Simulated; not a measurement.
**Preparing BaLiF3 (Pm-3m) as a host crystal**

Aim: the runs on the perfect crystal BaLiF3 (Pm-3m) that a defect calculation needs first.

Main program and level: unnamed code; plane-wave PAW DFT, PBEsol; single point of the host's primitive cell on a dense mesh; PAW set soft_1, in the first sound run; inputs show where later runs differ.

## Step 1: Set-up

Symmetry: Pm-3m, No. 221, cubic system. Conventional cell: a = 3.959 Å, b = 3.959 Å, c = 3.959 Å, α = 90.00°, β = 90.00°, γ = 90.00°. Nearest to Ba lie 12 F at 2.80 Å. Nearest to Li lie 6 F at 1.98 Å. Nearest to F lie 2 Li at 1.98 Å and 4 Ba at 2.80 Å. Farther neighbours and most contacts between anions are not listed.

## Step 2: Primitive cell on a dense mesh

A dense mesh gives the host's converged energy, against which the supercell's sampling is tested.

dense/input.yaml reads:

```yaml
crystal:
  lattice:
    - [3.95853372, 0.0, 0.0]
    - [0.0, 3.95853372, 0.0]
    - [0.0, 0.0, 3.95853372]
  atoms:
    - { symbol: Ba, position: [0.0, 0.0, 0.0] }
    - { symbol: Li, position: [0.5, 0.5, 0.5] }
    - { symbol: F, position: [0.0, 0.5, 0.5] }
    - { symbol: F, position: [0.5, 0.5, 0.0] }
    - { symbol: F, position: [0.5, 0.0, 0.5] }
basis:
  ecutwfc: 420
  xc_grid: 2
hamiltonian:
  xc: pbesol
  pseudopotentials: { kind: paw, paw: { folder: soft_1 }, xc_functional: pbe }
kpoints:
  mp_grid: { grid: [7, 7, 7] }
scf:
  occupations: { method: fermi_dirac, width: 0.01 }
  max_iter: 80
```

Command:

```bash
$ dft run input.yaml --threads 4 --pin off --max-ram 15073MiB --backend cpu --events-out ev --progress --plain --runs-dir out
```

Numbers of over 12 decimals in the logs are rounded to 6 here.

Output:

```text
Engine: dft, aarch64-unknown-linux-gnu
Pseudopotentials: kind: paw
Pseudopotential: Ba, paw, valence charge 10, recommended cutoff 420 eV (normal), soft_1/Ba.paw
Pseudopotential: Li, paw, valence charge 3, recommended cutoff 420 eV (normal), soft_1/Li.paw
Pseudopotential: F, paw, valence charge 7, recommended cutoff 420 eV (normal), soft_1/F.paw
Functional definition: PBEsol
  exchange = pbesol_x
  correlation = pbesol_c
Crystal: 5 atoms, lattice volume = 62.030 Å³
Basis set: ecut = 420 eV, 1213 PW (Γ), exchange–correlation on 54×54×54 points (8 copies of the dense FFT grid, shifted against one another)
Bands: 22, of which v1, the nominal top of the filled ones, is band 17 counted from 1 (16 counted from 0)
Symmetry: 48 space group operations
Space group: Pm-3m (ITA 221), of the structure as read, at distance tolerance 4.0e-5 Å
k-points: 20 of 343
Non-local potential: Ba, projectors of the file, l = 0: 3, l = 1: 2, l = 2: 2, l = 3: 2
Non-local potential: Li, projectors of the file, l = 0: 3, l = 1: 2, l = 2: 1
Non-local potential: F, projectors of the file, l = 0: 2, l = 1: 2, l = 2: 1
PAW form: soft (Blöchl's): semilocal exchange-correlation on the pseudo side does not see the compensation charge
PAW frozen core: Ba, regenerated for the run's functional, and the local potential with it (the file was generated under x = pbe(κ = 0.804, μ = 0.219515), c = pbe(β = 0.066725))
PAW frozen core: F, regenerated for the run's functional, and the local potential with it (the file was generated under x = pbe(κ = 0.804, μ = 0.219515), c = pbe(β = 0.066725))
PAW one-centre angular grid: Ba, 194 points (default); XC on 64 Gauss nodes
PAW one-centre angular grid: Li, 110 points (default); XC on 64 Gauss nodes
PAW one-centre angular grid: F, 110 points (default); XC on 64 Gauss nodes
Initial density: superposition of atomic densities (chi_scale 0.1, normalization cell, long waves kept (reshape's long-wave potential 0.00 eV rms))
Initial wavefunctions: pseudopotential atomic-orbital guess
Functional: x = pbesol(κ = 0.804, μ = 0.123457), c = pbesol(β = 0.046)
SCF iter   1: F=—  HF=-8479.276946 eV  |F-HF|=—  |Δ(HF+E_count)|=         —  Δρ=1.40e-1  dr2=1.08e1  ethr=3.10e-3  ⟨swp⟩=9.9  Hψ=3027  notcnv=0
preconditioner: auto → Resta (q_TF=auto, 2.468 Å⁻¹)  ε∞=4.5  [insulator: Δε(μ)=3.409 eV  Ē_g=13.709 eV  σ=0.010 eV  W_gap=1.00  n_scr=18 (ndim 8)  ℏωp=25.8 eV  f_vac=0.000  D(μ)=0.00/eV (n_scr^D=0)  ε∞_Penn≈4.5]
SCF iter   2: F=—  HF=-8476.593328 eV  |F-HF|=—  |Δ(HF+E_count)|=    2.68e0  Δρ=4.79e-2  dr2=9.67e-1  ethr=3.10e-3  ⟨swp⟩=4.0  Hψ=1189  notcnv=0  defer=20
SCF iter   3: F=—  HF=-8476.414933 eV  |F-HF|=—  |Δ(HF+E_count)|=   1.78e-1  Δρ=1.86e-2  dr2=3.09e-1  ethr=2.84e-3  ⟨swp⟩=2.5  Hψ=724  notcnv=0  defer=20
SCF iter   4: F=—  HF=-8476.329432 eV  |F-HF|=—  |Δ(HF+E_count)|=   8.55e-2  Δρ=3.68e-3  dr2=1.43e-2  ethr=9.08e-4  ⟨swp⟩=3.0  Hψ=859  notcnv=0  defer=20
SCF iter   5: F=—  HF=-8476.327186 eV  |F-HF|=—  |Δ(HF+E_count)|=   2.25e-3  Δρ=6.13e-4  dr2=2.20e-4  ethr=4.22e-5  ⟨swp⟩=3.1  Hψ=898  notcnv=0
automatic band count: iteration 5 solves 21 bands in place of 22: the levels show a gap, and the empty bands left out lie too high to hold charge; the band table lists the bands solved (type scf.n_extra_bands for more)
SCF iter   6: F=—  HF=-8476.327201 eV  |F-HF|=—  |Δ(HF+E_count)|=   1.54e-5  Δρ=9.14e-5  dr2=7.43e-6  ethr=6.47e-7  ⟨swp⟩=2.0  Hψ=703  notcnv=0
SCF iter   7: F=—  HF=-8476.327129 eV  |F-HF|=—  |Δ(HF+E_count)|=   7.16e-5  Δρ=3.01e-5  dr2=6.53e-7  ethr=2.19e-8  ⟨swp⟩=2.0  Hψ=760  notcnv=0
SCF iter   8: F=-8476.327129 eV  HF=-8476.327129 eV  |F-HF|=7.62e-10  |Δ(HF+E_count)|=   1.39e-7  Δρ=4.05e-6  dr2=6.96e-9  ethr=2.94e-10  ⟨swp⟩=3.0  Hψ=959  notcnv=0
SCF 1 converged in 8 iterations: F = -8476.327129 eV  dr2 = 6.96e-9
  greatest PAW one-centre occupation: 1.000 electrons in one spin orbital (limit 2), on the Li atom at site 1 (counted from 0), in its partial waves of l = 0
SCF converged after 8 iterations
Free energy (F): -8476.327129 eV
Harris-Foulkes:  -8476.327129 eV  (|F-HF|=7.62e-10)
Internal energy: -8476.327129 eV  (E = F + TS)
E sigma→0 (E₀):  -8476.327129 eV
Fermi energy:    8.361267 eV
--- Per-component energies (eV) ---
  E_band       = -141.833284
  E_kinetic    = 771.767281
  E_local      = -1934.633861  (includes V_loc(G=0)·N_el)
  E_nonlocal   = 337.267727
  E_hartree    = 699.221489
  E_xc         = -436.325197
  E_vxc        = -437.802760  (∫ρ·V_xc dr)
  E_paw        = -5726.836721  (= ΣΔE_a)
  E_vpaw       = -276.879945  (= ΣTr[D̂ρ^β])
  E_aug_tail   = 0.002387  (compensation charges beyond the density's cutoff)
  E_ewald      = -2187.068998
  E_core_change = 0.278766  (= ΣΔE_core)
  E_smearing   = -0.000000  (= −TS)
  E_closure    = -0.000000  (closes the sum)
  Σ components = -8476.327129   (vs F -8476.327129, Δ=0.00e0)
```

The job ended after 0.72 s (4 threads of Arm Neoverse V1, shared host; peak memory 0.32 GiB; 2.2 s of CPU time).

Reading the cycles: dr2 is the Hartree energy of the density residual (eV), the measure of convergence; HF is the Harris–Foulkes estimate of the energy, which meets the free energy F at convergence.

## Step 3: Self-consistent run

This step: plane-wave PAW DFT, PBEsol; single point of the defect-free supercell, a test of its k-points; PAW set soft_1.

System of this step: BaLiF3 (Pm-3m). The structure is cubic, space group Pm-3m (No. 221). Conventional cell: a = 3.959 Å, b = 3.959 Å, c = 3.959 Å, α = 90.00°, β = 90.00°, γ = 90.00°. Nearest to Ba lie 12 F at 2.80 Å. Nearest to Li lie 6 F at 1.98 Å. F has 2 Li at 1.98 Å and 4 Ba at 2.80 Å nearest. Farther neighbours and most contacts between anions are not listed.

pristine.sampling/input.yaml reads:

```yaml
crystal:
  lattice:
    - [7.9170674401, 0.0, 0.0]
    - [0.0, 7.9170674401, 0.0]
    - [0.0, 0.0, 7.9170674401]
  atoms:
    - { symbol: Ba, position: [0.0, 0.0, 0.0] }
    - { symbol: Li, position: [0.25, 0.25, 0.25] }
    - { symbol: F, position: [0.0, 0.25, 0.25] }
    - { symbol: F, position: [0.25, 0.25, 0.0] }
    - { symbol: F, position: [0.25, 0.0, 0.25] }
    - { symbol: Ba, position: [0.0, 0.0, 0.5] }
    - { symbol: Li, position: [0.25, 0.25, 0.75] }
    - { symbol: F, position: [0.0, 0.25, 0.75] }
    - { symbol: F, position: [0.25, 0.25, 0.5] }
    - { symbol: F, position: [0.25, 0.0, 0.75] }
    - { symbol: Ba, position: [0.0, 0.5, 0.0] }
    - { symbol: Li, position: [0.25, 0.75, 0.25] }
    - { symbol: F, position: [0.0, 0.75, 0.25] }
    - { symbol: F, position: [0.25, 0.75, 0.0] }
    - { symbol: F, position: [0.25, 0.5, 0.25] }
    - { symbol: Ba, position: [0.0, 0.5, 0.5] }
    - { symbol: Li, position: [0.25, 0.75, 0.75] }
    - { symbol: F, position: [0.0, 0.75, 0.75] }
    - { symbol: F, position: [0.25, 0.75, 0.5] }
    - { symbol: F, position: [0.25, 0.5, 0.75] }
    - { symbol: Ba, position: [0.5, 0.0, 0.0] }
    - { symbol: Li, position: [0.75, 0.25, 0.25] }
    - { symbol: F, position: [0.5, 0.25, 0.25] }
    - { symbol: F, position: [0.75, 0.25, 0.0] }
    - { symbol: F, position: [0.75, 0.0, 0.25] }
    - { symbol: Ba, position: [0.5, 0.0, 0.5] }
    - { symbol: Li, position: [0.75, 0.25, 0.75] }
    - { symbol: F, position: [0.5, 0.25, 0.75] }
    - { symbol: F, position: [0.75, 0.25, 0.5] }
    - { symbol: F, position: [0.75, 0.0, 0.75] }
    - { symbol: Ba, position: [0.5, 0.5, 0.0] }
    - { symbol: Li, position: [0.75, 0.75, 0.25] }
    - { symbol: F, position: [0.5, 0.75, 0.25] }
    - { symbol: F, position: [0.75, 0.75, 0.0] }
    - { symbol: F, position: [0.75, 0.5, 0.25] }
    - { symbol: Ba, position: [0.5, 0.5, 0.5] }
    - { symbol: Li, position: [0.75, 0.75, 0.75] }
    - { symbol: F, position: [0.5, 0.75, 0.75] }
    - { symbol: F, position: [0.75, 0.75, 0.5] }
    - { symbol: F, position: [0.75, 0.5, 0.75] }
basis:
  ecutwfc: 420
  xc_grid: 2
hamiltonian:
  xc: pbesol
  pseudopotentials: { kind: paw, paw: { folder: soft_1 }, xc_functional: pbe }
kpoints:
  mp_grid: { grid: [1, 1, 1] }
scf:
  occupations: { method: fermi_dirac, width: 0.01 }
  max_iter: 80
```

Output:

```text
[...]
Crystal: 40 atoms, lattice volume = 496.241 Å³
Basis set: ecut = 420 eV, 9771 PW (Γ), exchange–correlation on 108×108×108 points (8 copies of the dense FFT grid, shifted against one another)
Bands: 176, of which v1, the nominal top of the filled ones, is band 136 counted from 1 (135 counted from 0)
Symmetry: 384 space group operations
[...]
k-points: 1
[...]
SCF iter   1: F=—  HF=-67833.139146 eV  |F-HF|=—  |Δ(HF+E_count)|=         —  Δρ=1.37e-1  dr2=8.30e1  ethr=3.10e-3  ⟨swp⟩=6.0  Hψ=750  notcnv=0  defer=17
[...]
SCF iter   8: F=-67810.227410 eV  HF=-67810.227410 eV  |F-HF|=2.94e-8  |Δ(HF+E_count)|=   1.16e-6  Δρ=4.66e-6  dr2=8.01e-8  ethr=1.82e-10  ⟨swp⟩=3.0  Hψ=370  notcnv=0
SCF 1 converged in 8 iterations: F = -67810.227410 eV  dr2 = 8.01e-8
[...]
SCF converged after 8 iterations
Free energy (F): -67810.227410 eV
[...]
Internal energy: -67810.227410 eV  (E = F + TS)
E sigma→0 (E₀):  -67810.227410 eV
Fermi energy:    8.365270 eV
[...]
```

Run time: 2 s. Hardware: 4 threads; peak memory 0.58 GiB.

This step gave:

```
energy over dense mesh : 0.009741 eV/atom
```

## Step 4: Defect free supercell relaxed from its symmetric sites

This cell, the one that will hold the defects, is built from the relaxed host. Symmetry fixes every atom, so this run gives the energy of the symmetric cell at the supercell's k-points, the reference for the test of stability.

This step: plane-wave PAW DFT, PBEsol; relaxation of the defect-free supercell from its symmetric sites; PAW set soft_1.

pristine.symmetric/input.yaml, as its differences from pristine.sampling/input.yaml of step 3:

```diff
@@ -57 +57,12 @@
   max_iter: 80
+output:
+  forces: true
+relax:
+  f_tol: 0.01
+  max_steps: 60
+  escape_saddle: false
+checkpoint:
+  write: "../pristine.symmetric.run"
+  compress: false
+  write_wavefunctions: false
+  write_every: 100000
```

Output:

```text
[... repeated set-up lines and file paths are left out, and long positions are rounded to six places ...]
[...]
Crystal: 40 atoms, lattice volume = 496.241 Å³
Basis set: ecut = 420 eV, 9771 PW (Γ), exchange–correlation on 108×108×108 points (8 copies of the dense FFT grid, shifted against one another)
Bands: 176, of which v1, the nominal top of the filled ones, is band 136 counted from 1 (135 counted from 0)
Symmetry: 384 space group operations
[...]
k-points: 1
[...]
SCF iter   1: F=—  HF=-67833.139140 eV  |F-HF|=—  |Δ(HF+E_count)|=         —  Δρ=1.37e-1  dr2=8.30e1  ethr=3.10e-3  ⟨swp⟩=6.0  Hψ=750  notcnv=0  defer=17
[...]
SCF iter   8: F=-67810.227410 eV  HF=-67810.227410 eV  |F-HF|=2.95e-8  |Δ(HF+E_count)|=   1.12e-6  Δρ=4.66e-6  dr2=7.94e-8  ethr=3.68e-11  ⟨swp⟩=3.0  Hψ=665  notcnv=0
SCF 1 converged in 8 iterations: F = -67810.227410 eV  dr2 = 7.94e-8
[...]
relax step   1: F+E_penalty+E_count = -67810.22740952 eV  Δ(F+E_penalty+E_count) = +0.000e0 eV  max|allowed force component| = 1.228e-24 eV/Å  Δτ_max = 0.0000 Å  (8 SCF iters, accepted)
SCF converged after 8 iterations
Free energy (F): -67810.227410 eV
[...]
Internal energy: -67810.227410 eV  (E = F + TS)
E sigma→0 (E₀):  -67810.227410 eV
Fermi energy:    8.365270 eV
[...]
--- Relaxed structure (1 steps of the walk, 1 accepted, 0 SCFs on fresh bases) ---
  F+E_penalty+E_count = -67810.22740952 eV   max|allowed force component| = 1.228e-24 eV/Å
  atoms:
    - { symbol: Ba, position: [0.0, 0.0, 0.0] }
    - { symbol: Li, position: [0.250000, 0.250000, 0.250000] }
    - { symbol: F, position: [0.0, 0.250000, 0.250000] }
    - { symbol: F, position: [0.250000, 0.250000, 0.0] }
    - { symbol: F, position: [0.250000, 0.0, 0.250000] }
    - { symbol: Ba, position: [0.0, 0.0, 0.500000] }
    - { symbol: Li, position: [0.250000, 0.250000, 0.75] }
    - { symbol: F, position: [0.0, 0.250000, 0.75] }
    - { symbol: F, position: [0.250000, 0.250000, 0.500000] }
    - { symbol: F, position: [0.250000, 0.0, 0.75] }
    - { symbol: Ba, position: [0.0, 0.500000, 0.0] }
    - { symbol: Li, position: [0.250000, 0.75, 0.250000] }
    - { symbol: F, position: [0.0, 0.75, 0.250000] }
    - { symbol: F, position: [0.250000, 0.75, 0.0] }
    - { symbol: F, position: [0.250000, 0.500000, 0.250000] }
    - { symbol: Ba, position: [0.0, 0.500000, 0.500000] }
    - { symbol: Li, position: [0.250000, 0.75, 0.75] }
    - { symbol: F, position: [0.0, 0.75, 0.75] }
    - { symbol: F, position: [0.250000, 0.75, 0.500000] }
    - { symbol: F, position: [0.250000, 0.500000, 0.75] }
    - { symbol: Ba, position: [0.500000, 0.0, 0.0] }
    - { symbol: Li, position: [0.75, 0.250000, 0.250000] }
    - { symbol: F, position: [0.500000, 0.250000, 0.250000] }
    - { symbol: F, position: [0.75, 0.250000, 0.0] }
    - { symbol: F, position: [0.75, 0.0, 0.250000] }
    - { symbol: Ba, position: [0.500000, 0.0, 0.500000] }
    - { symbol: Li, position: [0.75, 0.250000, 0.75] }
    - { symbol: F, position: [0.500000, 0.250000, 0.75] }
    - { symbol: F, position: [0.75, 0.250000, 0.500000] }
    - { symbol: F, position: [0.75, 0.0, 0.75] }
    - { symbol: Ba, position: [0.500000, 0.500000, 0.0] }
    - { symbol: Li, position: [0.75, 0.75, 0.250000] }
    - { symbol: F, position: [0.500000, 0.75, 0.250000] }
    - { symbol: F, position: [0.75, 0.75, 0.0] }
    - { symbol: F, position: [0.75, 0.500000, 0.250000] }
    - { symbol: Ba, position: [0.500000, 0.500000, 0.500000] }
    - { symbol: Li, position: [0.75, 0.75, 0.75] }
    - { symbol: F, position: [0.500000, 0.75, 0.75] }
    - { symbol: F, position: [0.75, 0.75, 0.500000] }
    - { symbol: F, position: [0.75, 0.500000, 0.75] }
```

Run time: 2.3 s. Hardware: 4 threads; peak memory 0.6 GiB.

The forces vanish from the start, and no atom moves.

(Part 1 of 2 ends here.)

[Logs are printed without paths, hosts, clocks, repeated set-up lines and the standing remarks that a program may print on its own settings, such as how far it seeks lower states.]

[Hosts, paths, dates, database ids (printed as entryN), source tags and the programs' standing remarks are cut or masked in the printed files.]

[Runs of the host that timed out are not shown.]

[For some hosts the program warned that the k-mesh of the response run may be too coarse for force constants and the static dielectric constant; such warnings are not always shown.]
